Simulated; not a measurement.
## SnClF3 (model structure): second-harmonic generation and kin

How strongly does SnClF3 (model structure) double the frequency of light? The cell was made here by substitution or stacking, whether or not such a phase is known.

Method: DFT, PBE, plane-wave PAW, default files, scalar-relativistic, independent-particle optical response without local fields.

**1. Starting point**

The cell holds 5 atoms: 1 Sn, 1 Cl and 3 F. Cell: a = 4.497 Å, b = 6.360 Å, c = 32.147 Å, α = 90.0°, β = 90.0°, γ = 45.0°. The F of the upper face replaced by Cl in a single layer of SnF4. Vacuum lies along c. The height across the vacuum is the one that the program set for its solve, not the one typed.

**2. Relaxation**

Spectra hang on bond lengths, so the cell is first brought to its minimum.

This step: DFT, PBE, plane-wave PAW, default files, scalar-relativistic, relaxation.

input.yaml reads:

```yaml
crystal:
  lattice:
    - [4.4969346, 0.0, 0.0]
    - [4.4969346, 4.4969346, 0.0]
    - [0.0, 0.0, 19.75882]
  atoms:
    - { symbol: Sn, position: [0.0, 0.0, 0.5] }
    - { symbol: Cl, position: [0.0, 0.0, 0.60561414] }
    - { symbol: F, position: [0.5, 0.5, 0.5] }
    - { symbol: F, position: [0.5, 0.0, 0.5] }
    - { symbol: F, position: [0.0, 0.0, 0.39438586] }
  periodic: [true, true, false]
kpoints:
  mp_grid: { grid: [8, 8, 1] }
scf:
  occupations: { method: fermi_dirac, width: 0.05 }
hamiltonian:
  xc: pbe
  pseudopotentials: { kind: paw }
output:
  forces: true
  stress: true
relax:
  f_tol: 0.02
  max_steps: 50
  cell: {}
```

Launch:

```
$ dft run input.yaml --threads 4 --pin off --max-ram 8192MiB --backend cpu --events-out ev --progress --plain --runs-dir out
```

Numbers of over 12 decimals in the logs are rounded to 6 here.

Log:

```text
[...]
cell:  # Å, volume = 566.4311 Å³
    - [4.197606, 0, 0.0]
    - [4.197606, 4.197606, 0.0]
    - [0.0, 0.0, 32.147243]
  atoms:
    - { symbol: Sn, position: [-2.739801608231182e-18, 0, 0.305345] }
    - { symbol: Cl, position: [6.633230464079725e-18, 0, 0.377007] }
    - { symbol: F, position: [0.500000, 0.500000, 0.303859] }
    - { symbol: F, position: [0.500000, 0, 0.303859] }
    - { symbol: F, position: [5.713669319030886e-18, 0, 0.246517] }
[key lines of the parts left out:]
SCF converged after 8 iterations
Free energy (F): -9530.546573 eV
Fermi energy:    -7.474265 eV
P = ½ c Tr σ = -0.0196 N/m
```

Wall time 32 s (4 threads of Intel Xeon Platinum 8488C (Sapphire Rapids), shared host); peak memory 1 GiB; 2 min of CPU time.

With the open boundary the program solves in a cell lengthened to 32.1 Å along the normal; volumes below are of that cell.

Step by step:

```csv
step,energy less that of the first step (eV),largest force component (eV/Å),volume (Å³)
1,0.0000,7.9083,650.10
2,-1.1244,1.0026,605.24
3,-1.2406,0.3842,575.01
4,-1.2500,0.1695,567.50
5,-1.2499,0.0478,568.75
6,-1.2499,0.0072,569.03
7*,-1.2340,0.0102,569.03
8,-1.2359,0.0005,566.43
9*,-1.2348,0.0008,566.43
```

Relaxation steps marked * repeat the geometry before them on a plane-wave basis chosen anew for their cell, so energy and pressure can jump there.

Forces are held to the 8 operations that the run works with; a distortion that breaks them can't arise in this run.

```
cell as run  before  after  change
      a (Å)   4.497  4.198  -6.7 %
      b (Å)   6.360  5.936  -6.7 %
```

The atoms that moved most (Å, along periodic axes as changes of fractional coordinates times the final cell, across vacuum about the mean position):

| atom | dx | dy | dz | length |
| --- | --- | --- | --- | --- |
| Cl2 | 0.000 | 0.000 | 0.154 | 0.154 |
| F5 | 0.000 | 0.000 | 0.132 | 0.132 |
| F4 | 0.000 | 0.000 | -0.111 | 0.111 |
| F3 | 0.000 | 0.000 | -0.111 | 0.111 |
| Sn1 | 0.000 | 0.000 | -0.063 | 0.063 |

Final coordinates:

```xyz
5
Lattice="4.1976 0.0000 0.0000 4.1976 4.1976 0.0000 0.0000 0.0000 32.1472" Properties=species:S:1:pos:R:3
Sn    0.0000    0.0000    9.8160
Cl    0.0000    0.0000   12.1198
F     4.1976    2.0988    9.7682
F     2.0988    0.0000    9.7682
F     0.0000    0.0000    7.9248
```

The relaxation ends with a largest force component of 7.6e-4 eV/Å.

**3. Ground state and bands**

The self-consistent density comes first; it also tells whether there is a gap, which decides the occupations and the need for a Drude term.

This step: DFT, PBE, plane-wave PAW, default files, scalar-relativistic, ground state.

input.yaml reads:

```yaml
crystal:
  lattice:
    - [4.1976061666, 0.0, 0.0]
    - [4.1976061666, 4.1976061666, 0.0]
    - [0.0, 0.0, 32.1472431269]
  atoms:
    - { symbol: Sn, position: [0.0, 0.0, 0.3053448668] }
    - { symbol: Cl, position: [0.0, 0.0, 0.3770074709] }
    - { symbol: F, position: [0.5, 0.5, 0.3038589958] }
    - { symbol: F, position: [0.5, 0.0, 0.3038589958] }
    - { symbol: F, position: [0.0, 0.0, 0.2465171102] }
  periodic: [true, true, false]
kpoints:
  mp_grid: { grid: [9, 9, 1] }
  band_path:
    path: [[0.5, 0.0, 0.0], [0.0, 0.0, 0.0], [0.5, 0.5, 0.0], [0.5, 0.0, 0.0]]
    npoints: 20
scf:
  occupations: { method: fermi_dirac, width: 0.05 }
  n_extra_bands: 9
hamiltonian:
  xc: pbe
  pseudopotentials: { kind: paw }
output:
  forces: true
  stress: true
  populations: true
  write_bands: true
```

Log:

```text
[...]
Crystal: 5 atoms, lattice volume = 566.431 Å³
Basis set: ecut = 420 eV, 10919 PW (Γ), exchange–correlation on 60×80×432 points (8 copies of the dense FFT grid, shifted against one another)
Bands: 30, of which v1, the nominal top of the filled ones, is band 21 counted from 1 (20 counted from 0)
[...]
k-points: 15 of 81
[...]
SCF 1 converged in 8 iterations: F = -9530.546485 eV  dr2 = 1.35e-8
[...]
SCF converged after 8 iterations
Free energy (F): -9530.546485 eV
[...]
Fermi energy:    -7.472419 eV
[...]
```

It took 13 s on 4 threads; peak memory 1.2 GiB; 50 s of CPU time.

Numbers from this step:

```
free energy                  : -9530.5465 eV
Fermi energy                 : -7.472 eV
gap by band count            : 2.816 eV
electrons                    : 42
symmetry operations          : 8
gap on the k-mesh            : 2.816 eV
gap on the path              : 2.814 eV
least direct gap on the path : 2.862 eV
```

There is a gap, 2.81 eV on the path.

**4. Spectrum**

The spectrum is a sum over vertical transitions between filled and empty bands at the fixed density, so many empty bands are needed.

This step: DFT, PBE, plane-wave PAW, default files, scalar-relativistic, independent-particle optical response without local fields.

input.yaml, the sections that differ from step 3:

```yaml
kpoints:
  mp_grid: { grid: [9, 9, 1] }
scf:
  occupations: { method: fixed }
output:
  optics:
    e_range: [0, 12]
    de: 0.05
    sigma: 0.1
    nscf_kmesh: { grid: [12, 12, 1] }
    bands: { spectra_wanted_up_to: 12 }
# crystal, hamiltonian: as in step 3
```

Log:

```text
[...]
Crystal: 5 atoms, lattice volume = 566.431 Å³
Basis set: ecut = 420 eV, 10919 PW (Γ)
Bands: 26, of which v1, the nominal top of the filled ones, is band 21 counted from 1 (20 counted from 0)
Symmetry: 8 space group operations
[...]
k-points: 15 of 81
[...]
SCF iter   1: F=—  HF=-9530.544111 eV  |F-HF|=—  |Δ(HF+E_count)|=         —  Δρ=9.78e-4  dr2=7.89e-3  ethr=1.77e-3  ⟨swp⟩=6.5  Hψ=1983  notcnv=0  defer=43
[...]
SCF iter  12: F=-9530.546380 eV  HF=-9530.546380 eV  |F-HF|=5.09e-11  |Δ(HF+E_count)|=  5.82e-11  Δρ=1.82e-8  dr2=1.18e-12  ethr=1.00e-12  ⟨swp⟩=19.9  Hψ=2148  notcnv=0
SCF 1 converged in 12 iterations: F = -9530.546380 eV  dr2 = 1.18e-12
[...]
NSCF: frozen V_eff on 28 k-points
[...]
output.optics: what the bands over the 56 summed would add to eps1, eps2 and the energy-loss function is held between a lower and an upper bound (11 Lanczos steps). eps1, eps2 and their loss function (loss_summed_bands) are given on every row as the summed bands alone make them. Along an axis, on a row where the two bounds hold the loss function to about 1 % of the greater of itself and 0.5 % of |1/eps|, its cell (loss_completed) is given, with the completed eps1 and eps2 that it is formed of (a cell that is left empty reads nan in the table and null in the record). The two bounds hold it so along every axis on all 241 rows up to 12.000 eV. [rest of the remark cut]
SCF converged after 12 iterations
Free energy (F): -9530.546380 eV
[...]
Internal energy: -9530.546380 eV  (E = F + TS)
E sigma→0 (E₀):  -9530.546380 eV
Fermi energy:    -8.946876 eV
[...]
--- Band table (eV; the first three rows and the last of 15) ---
  k-point 0: bands = [... 17 lower, -10.1038, -10.1038, -8.9930, -8.9930, -6.1311, -1.4137 (-1.4138°), -0.7146, -0.4522, ... 1 higher]
  k-point 1: bands = [... 17 lower, -10.1035, -10.0951, -9.0533, -8.9875, -6.0150, -1.2881 (-1.2883°), -0.6241, -0.3547, ... 1 higher]
  k-point 2: bands = [... 17 lower, -10.1024, -10.0911, -9.1909, -8.9735, -5.6728, -0.9528 (-0.9530°), -0.5014 (-0.5015°), -0.0518, ... 1 higher]
  k-point 14: bands = [... 17 lower, -10.2465, -10.2048, -9.3276, -9.3236, -3.3278, -1.6585, -1.5649, 0.3108, ... 1 higher]
  ° read free of the cell's end (the report's vacuum.weakly_bound_levels)
```

Run time: 46 s. Hardware: 4 threads; peak memory 1.7 GiB; 3 min of CPU time.

The column dr2 measures how far the density is from self-consistency, as an energy; F and HF (Harris–Foulkes) agree once it is small.

Read-outs, printed or worked out from the files:

```
static polarisability along x                         : 0.6875 Å
onset (0.5 % absorbance, or the direct gap if higher) : 4.193 eV
strongest absorbance peak                             : 11.69 eV
peak absorbance                                       : 10.39 %
least direct gap on the mesh                          : 2.862 eV
bands summed                                          : 56
spectra valid up to                                   : 15.85 eV
program's estimate of the k-sum error in Im epsilon   : 0.11 %
electrons in the f-sum                                : 12.44
```

The absorbance of the free sheet, E ∥ x or y has structure finer than the step of the table below, so its rows give means over 0.25 eV, whole bins alone (the curve runs from 0 to 12 eV). Peaks (eV: height): 5.950: 2.77, 9.000: 8.99, 9.650: 8.53, 10.600: 6.38, 11.700: 10.4.

Table of absorbance of the free sheet, E ∥ x or y by photon energy; means over each step:

```csv
photon energy (eV),"absorbance of the free sheet, E ∥ x or y (%)"
2.50,1.9e-5
2.75,0.0349
3.00,0.186
3.25,0.158
3.50,0.123
3.75,0.110
4.00,0.329
4.25,0.512
4.50,0.482
4.75,0.422
5.00,0.416
5.25,0.495
5.50,1.35
5.75,2.24
6.00,2.65
6.25,1.94
6.50,1.55
6.75,1.10
7.00,0.504
7.25,0.233
7.50,0.392
7.75,1.02
8.00,0.882
8.25,1.28
8.50,5.94
8.75,7.48
9.00,8.44
9.25,6.43
9.50,6.60
9.75,7.21
10.00,4.14
10.25,4.37
10.50,6.07
10.75,6.05
11.00,6.16
11.25,5.28
11.50,7.08
11.75,9.74
```

**5. Second-order susceptibility**

The static χ(2) follows from first-order wave functions by the 2n+1 theorem, local fields included.

This step: DFT, PBE, plane-wave PAW, default files, scalar-relativistic, static second-order response by perturbation theory.

input.yaml, as its differences from that of step 4:

```diff
@@ -19,8 +19,3 @@
   pseudopotentials: { kind: paw }
-output:
-  optics:
-    e_range: [0, 12]
-    de: 0.05
-    sigma: 0.1
-    nscf_kmesh: { grid: [12, 12, 1] }
-    bands: { spectra_wanted_up_to: 12 }
+dielectric:
+  raman: true
```

Log:

```text
[...]
Crystal: 5 atoms, lattice volume = 566.431 Å³
Basis set: ecut = 420 eV, 10919 PW (Γ), exchange–correlation on 80×80×432 points (8 copies of the dense FFT grid, shifted against one another)
Bands: 26, of which v1, the nominal top of the filled ones, is band 21 counted from 1 (20 counted from 0)
[...]
k-points: 25 of 81 (irreducible under 2 space group operations, time reversal used)
[...]
SCF 1 converged in 10 iterations: F = -9530.546485 eV  dr2 = 1.45e-11
[...]
DFPT response loops at Γ: preconditioner auto → none (the input reference at scf.mixing.eps_inf says where Resta's filter doesn't serve); β = 0.50; Broyden in place of MSR1
[...]
Bands: 22, of which v1, the nominal top of the filled ones, is band 21 counted from 1 (20 counted from 0)
k-points: 30 of 100 (irreducible under 4 space group operations)
[...]
SCF 1 converged in 8 iterations: F = -9530.530953 eV  dr2 = 9.10e-12
[...]
SCF converged after 10 iterations
Free energy (F): -9530.546485 eV
[...]
Fermi energy:    -8.947050 eV
[...]
ε∞ (high-frequency dielectric tensor):
[...]
α∞ (the layer's polarisability for a field applied outside it; Å, Gaussian; ε∞ is over the cell's 32.147 Å):
[...]
solved inside a basis spanned on kpoints, on 10×10×1 k-points: ε∞ is read to err by 1.3e-3, Z* by 1.7e-2 e (field_mesh: kpoints solves on kpoints); Z* is corrected for what the basis lacks
[...]
```

The job ended after 4.9 min (4 threads; peak memory 2.8 GiB).

Numbers from this step:

```
largest chi(2) component at low energy : 0.1736 nm pm/V
```

Static second-order susceptibility; symmetry ties some of these components together, cell value times cell height. Chi2, by row:

| component | χ(2) (nm·pm/V) |
| --- | --- |
| xxz | -0.15 |
| yyz | -0.15 |
| zzz | -0.17 |

**6. Summary of results**

```json
{
  "gap on the path": "2.81 eV",
  "least direct gap on the path": "2.86 eV",
  "static polarisability along x": "0.688 Å",
  "onset (0.5 % absorbance, or the direct gap if higher)": "4.19 eV",
  "strongest absorbance peak": "11.7 eV",
  "peak absorbance": "10.4 %",
  "largest chi(2) component at low energy (second-order susceptibility)": "0.174 nm pm/V"
}
```

The largest component at low energy is 0.174 nm pm/V. In the base spectrum excitons and phonon-assisted transitions are missing, and so are local fields; PBE gaps are as a rule too small, which pulls the onset down and the polarisability up. In the base run ε includes the program's bounded estimate of what the bands above those summed add. Spin-orbit coupling is left out although heavy atoms are present. In the base run the cell is 32.1 Å high, and the in-plane polarisability is (ε − 1) times that height over 4π; a run in another cell uses its own height.

[Logs are printed without paths, hosts, clocks, repeated set-up lines and the standing remarks that a program may print on its own settings, such as how far it seeks lower states.]

[Hosts, paths, dates, database ids (printed as entryN), source tags and the programs' standing remarks are cut or masked in the printed files.]
